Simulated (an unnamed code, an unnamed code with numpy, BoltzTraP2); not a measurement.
# Band extrema and thermoelectric coefficients of ZnS, part 2 of 3

Wanted: the gap, valleys, effective masses and constant-relaxation-time transport of ZnS.

unnamed code; DFT PBEsol, scalar-relativistic, plane waves, PAW.

So far, gap on the ground-state mesh (eV): 1.97 in steps 2, 3 and 5.

The database entry behind the starting cell differs from later determinations by our own check (about 0.1 % short), so it need not match the best structure at ambient conditions.

## (6) Boltzmann transport at constant relaxation time

Boltzmann transport with one relaxation time: doping only moves the chemical potential, and τ drops out of the Seebeck and Hall coefficients.

This step: DFT PBEsol, scalar-relativistic, plane waves, PAW (unnamed code with numpy post-processing).

This step gave:

| Quantity | Value |
| --- | --- |
| hole density-of-states mass at 300 K | 2.14 m_e, all valleys |
| electron density-of-states mass at 300 K | 0.168 m_e, all valleys; rough where light |
| gap used | 1.972 eV |

Rigid bands, constant relaxation time; rows that the mesh does not resolve are left out; x, y and z agree. Transport, by row, the first 40 of 45 rows:

```
T (K)  doping (cm^-3, + holes)  mu - E_VBM (eV)  S x (uV/K)  sigma/tau x (1/(Ω m s))  kappa_e/tau x (W/(m K s))  S² sigma/tau x (W/(m K² s))  R_H, B along z (cm³/C)  Lorenz number (1e-8 V²/K²)  conductivity mass (m_e)  minority/majority carriers  mean S with tau ~ 1/DOS (uV/K)
  300                 -1.00e21            3.139       -13.1                  5.71e19                    4.42e14                       9.74e9                -0.00534                        2.58                    0.493                    1.40e-54                            18.6
  300                 -3.00e20             2.66         -15                  2.63e19                    1.91e14                       5.93e9                 -0.0203                        2.42                    0.321                    5.30e-46                            -1.4
  300                 -1.00e20             2.36       -26.7                  1.15e19                    8.29e13                       8.21e9                 -0.0622                        2.41                    0.245                    1.80e-40                            -8.4
  300                 -3.00e19            2.163       -54.2                  4.17e18                    2.88e13                      1.22e10                  -0.208                         2.3                    0.203                    1.20e-36                           -27.8
  300                 -1.00e19            2.064      -101.9                  1.52e18                    9.73e12                      1.58e10                  -0.626                        2.13                    0.185                    1.70e-34                             -70
  300                 -1.00e18            1.963      -265.1                  1.61e17                    9.10e11                      1.13e10                   -6.27                        1.89                    0.175                    8.20e-32                          -218.4
  300                 -1.00e17            1.899      -459.3                  1.62e16                    8.95e10                       3.41e9                   -62.7                        1.84                    0.174                    9.80e-30                          -409.3
  300                  1.00e17           0.1724       799.9                  3.80e15                    2.02e10                       2.43e9                    63.2                        1.78                    0.742                    1.00e-29                           752.4
  300                  1.00e18           0.1128       601.6                  3.80e16                    2.03e11                      1.38e10                    6.32                        1.78                    0.742                    9.90e-32                           554.2
  300                  3.00e18           0.0842         507                  1.14e17                    6.08e11                      2.93e10                     2.1                        1.78                    0.741                    1.10e-32                             460
  300                  1.00e19           0.0523       403.8                  3.80e17                    2.03e12                      6.20e10                   0.629                        1.78                    0.741                    9.60e-34                           357.7
  300                  3.00e19           0.0218       310.4                  1.14e18                    6.16e12                      1.10e11                   0.208                        1.79                    0.739                    9.80e-35                           266.9
  300                  1.00e20          -0.0164       210.8                  3.83e18                    2.12e13                      1.70e11                   0.061                        1.85                    0.735                    6.70e-36                           173.6
  300                  3.00e20          -0.0646       128.3                  1.14e19                    6.90e13                      1.88e11                  0.0197                        2.01                     0.74                    3.50e-37                            97.5
  300                  1.00e21           -0.158        64.4                  3.64e19                    2.48e14                      1.51e11                 0.00556                        2.27                    0.774                    2.80e-39                            42.1
  600                 -3.00e20            2.654       -30.6                  2.60e19                    3.74e14                      2.43e10                 -0.0204                         2.4                    0.325                    4.00e-23                            -2.5
  600                 -1.00e20            2.351       -54.2                  1.13e19                    1.57e14                      3.32e10                 -0.0625                        2.31                    0.249                    4.20e-20                           -19.6
  600                 -3.00e19            2.149      -103.3                  4.02e18                    5.12e13                      4.29e10                  -0.209                        2.12                     0.21                    6.90e-18                           -59.5
  600                 -1.00e19            2.038      -172.5                  1.44e18                    1.70e13                      4.29e10                  -0.628                        1.96                    0.195                    1.80e-16                          -125.4
  600                 -3.00e18            1.954        -265                  4.46e17                    5.01e12                      3.13e10                    -2.1                        1.87                     0.19                    3.00e-15                          -214.9
  600                 -1.00e18            1.891      -356.2                  1.50e17                    1.66e12                      1.90e10                   -6.29                        1.84                    0.188                    3.10e-14                          -304.7
  600                 -1.00e17            1.769        -553                  1.51e16                    1.65e11                       4.61e9                   -62.9                        1.83                    0.187                    3.30e-12                          -500.8
  600                  1.00e17           0.4013       884.5                  3.73e15                    4.00e10                       2.92e9                    58.8                        1.79                    0.755                    3.30e-12                           840.4
  600                  1.00e18           0.2822       686.1                  3.73e16                    4.00e11                      1.76e10                    5.88                        1.79                    0.755                    3.30e-14                             642
  600                  3.00e18           0.2252       591.5                  1.12e17                    1.20e12                      3.92e10                    1.96                        1.79                    0.755                    3.60e-15                           547.5
  600                  1.00e19           0.1625       487.9                  3.73e17                    4.01e12                      8.88e10                   0.587                        1.79                    0.755                    3.20e-16                           444.1
  600                  3.00e19           0.1042       393.8                  1.12e18                    1.21e13                      1.73e11                   0.195                         1.8                    0.756                    3.50e-17                           350.3
  600                  1.00e20           0.0368       291.9                  3.72e18                    4.08e13                      3.17e11                  0.0582                        1.83                    0.757                    2.80e-18                           249.7
  600                  3.00e20          -0.0344       202.8                  1.11e19                    1.26e14                      4.56e11                  0.0191                         1.9                    0.764                    2.40e-19                           163.1
  600                  1.00e21          -0.1445         118                  3.58e19                    4.45e14                      4.99e11                 0.00552                        2.07                    0.787                    8.50e-21                            83.6
  900                 -3.00e20            2.643       -46.7                  2.56e19                    5.50e14                      5.60e10                 -0.0205                        2.38                     0.33                    2.30e-15                            -4.8
  900                 -1.00e20            2.337       -80.4                  1.10e19                    2.18e14                      7.11e10                 -0.0629                        2.21                    0.256                    3.60e-13                           -32.8
  900                 -3.00e19            2.125        -144                  3.84e18                    6.95e13                      7.96e10                  -0.211                        2.01                     0.22                    1.90e-11                           -90.4
  900                 -1.00e19            1.996      -222.3                  1.36e18                    2.32e13                      6.72e10                  -0.633                         1.9                    0.207                    2.90e-10                          -166.9
  900                 -3.00e18            1.886      -319.5                  4.17e17                    6.92e12                      4.26e10                   -2.11                        1.84                    0.203                     4.00e-9                          -262.9
  900                 -1.00e18            1.796      -412.2                  1.40e17                    2.30e12                      2.38e10                   -6.33                        1.83                    0.201                     3.90e-8                          -355.2
  900                 -1.00e17            1.615      -609.7                  1.40e16                    2.30e11                       5.22e9                   -63.3                        1.82                    0.201                     4.00e-6                          -552.5
  900                  1.00e17            0.651       936.6                  3.62e15                    5.95e10                       3.18e9                    56.6                        1.82                    0.778                     4.00e-6                           888.3
  900                  1.00e18           0.4724       738.2                  3.62e16                    5.91e11                      1.98e10                    5.66                        1.81                    0.778                     4.00e-8                           691.6
  900                  3.00e18            0.387       643.6                  1.09e17                    1.77e12                      4.50e10                    1.89                        1.81                    0.778                     4.40e-9                             597
```

Mean of the diagonal. Seebeck coefficient against p-type doping:

```
p-type doping (cm^-3)  300 K (μV/K)  600 K (μV/K)  900 K (μV/K)
               1.0e17           800           884           937
               1.0e18           602           686           738
               3.0e18           507           592           644
               1.0e19           404           488           540
               3.0e19           310           394           446
               1.0e20           211           292           343
               3.0e20           128           203           252
               1.0e21          64.4           118           160
```

Table of density of states by energy, zero at the valence-band maximum; read off at these points:

energy (eV), density of states (states/eV/cell) and a bar:
```
    -1.50       1.75 #############################
    -1.48       1.83 ##############################
    -1.40       1.73 ############################
    -1.30       1.81 ##############################
    -1.20       1.80 ##############################
    -1.10       1.80 ##############################
    -1.00       1.72 ############################
    -0.90       1.78 #############################
    -0.80       1.31 ######################
    -0.70       1.03 #################
    -0.60       0.96 ################
    -0.50       0.78 #############
    -0.40       0.66 ###########
    -0.30       0.55 #########
    -0.20       0.43 #######
    -0.10       0.30 #####
     0.00       0.03 
     0.10       0.00 
     0.20       0.00 
     0.30       0.00 
     0.40       0.00 
     0.50       0.00 
     0.60       0.00 
     0.70       0.00 
     0.80       0.00 
     0.90       0.00 
     1.00       0.00 
     1.10       0.00 
     1.20       0.00 
     1.30       0.00 
     1.40       0.00 
     1.50       0.00 
     1.60       0.00 
     1.70       0.00 
     1.80       0.00 
     1.90       0.00 
     2.00       0.00 
     2.10       0.01 
     2.20       0.01 
     2.30       0.01 
     2.40       0.03 
     2.50       0.03 
     2.60       0.04 #
     2.70       0.04 #
     2.80       0.05 #
     2.90       0.05 #
     3.00       0.07 #
     3.10       0.07 #
     3.20       0.13 ##
     3.30       0.37 ######
     3.40       0.54 #########
```

Settings: bands on 22×22×22 points, 2036 star functions (5 a point), sums on 120×120×120; no shift of the gap.

The thermal density-of-states mass of electrons, 0.17 mₑ, agrees with 0.16 mₑ from the curvature and the valley count.

## (7) The same bands in BoltzTraP2

A public code on the same bands checks the own sums.

This step: DFT PBEsol, scalar-relativistic, plane waves, PAW; rigid bands, constant relaxation time (BoltzTraP2 26.3.1).

Started as:

```
$ btp2 -vv -n 4 interpolate -m 8 -e -0.2 -E 0.2 boltztrap.boltztrap
$ btp2 -vv -n 4 integrate interpolation.bt2 250:800:250
```

It took 10 s on 4 threads of Intel Xeon Platinum 8375C at 2.90GHz (Ice Lake), shared host; peak memory 0.88 GiB.

(Continued in part 3 of 3.)

[Launcher and loader lines and one remark on files are left out of these logs.]

[Logs are printed without paths, hosts, clocks, repeated set-up lines and the standing remarks that a program may print on its own settings, such as how far it seeks lower states.]

[Hosts, paths, dates, database ids (printed as entryN), source tags and the programs' standing remarks are cut or masked in the printed files.]
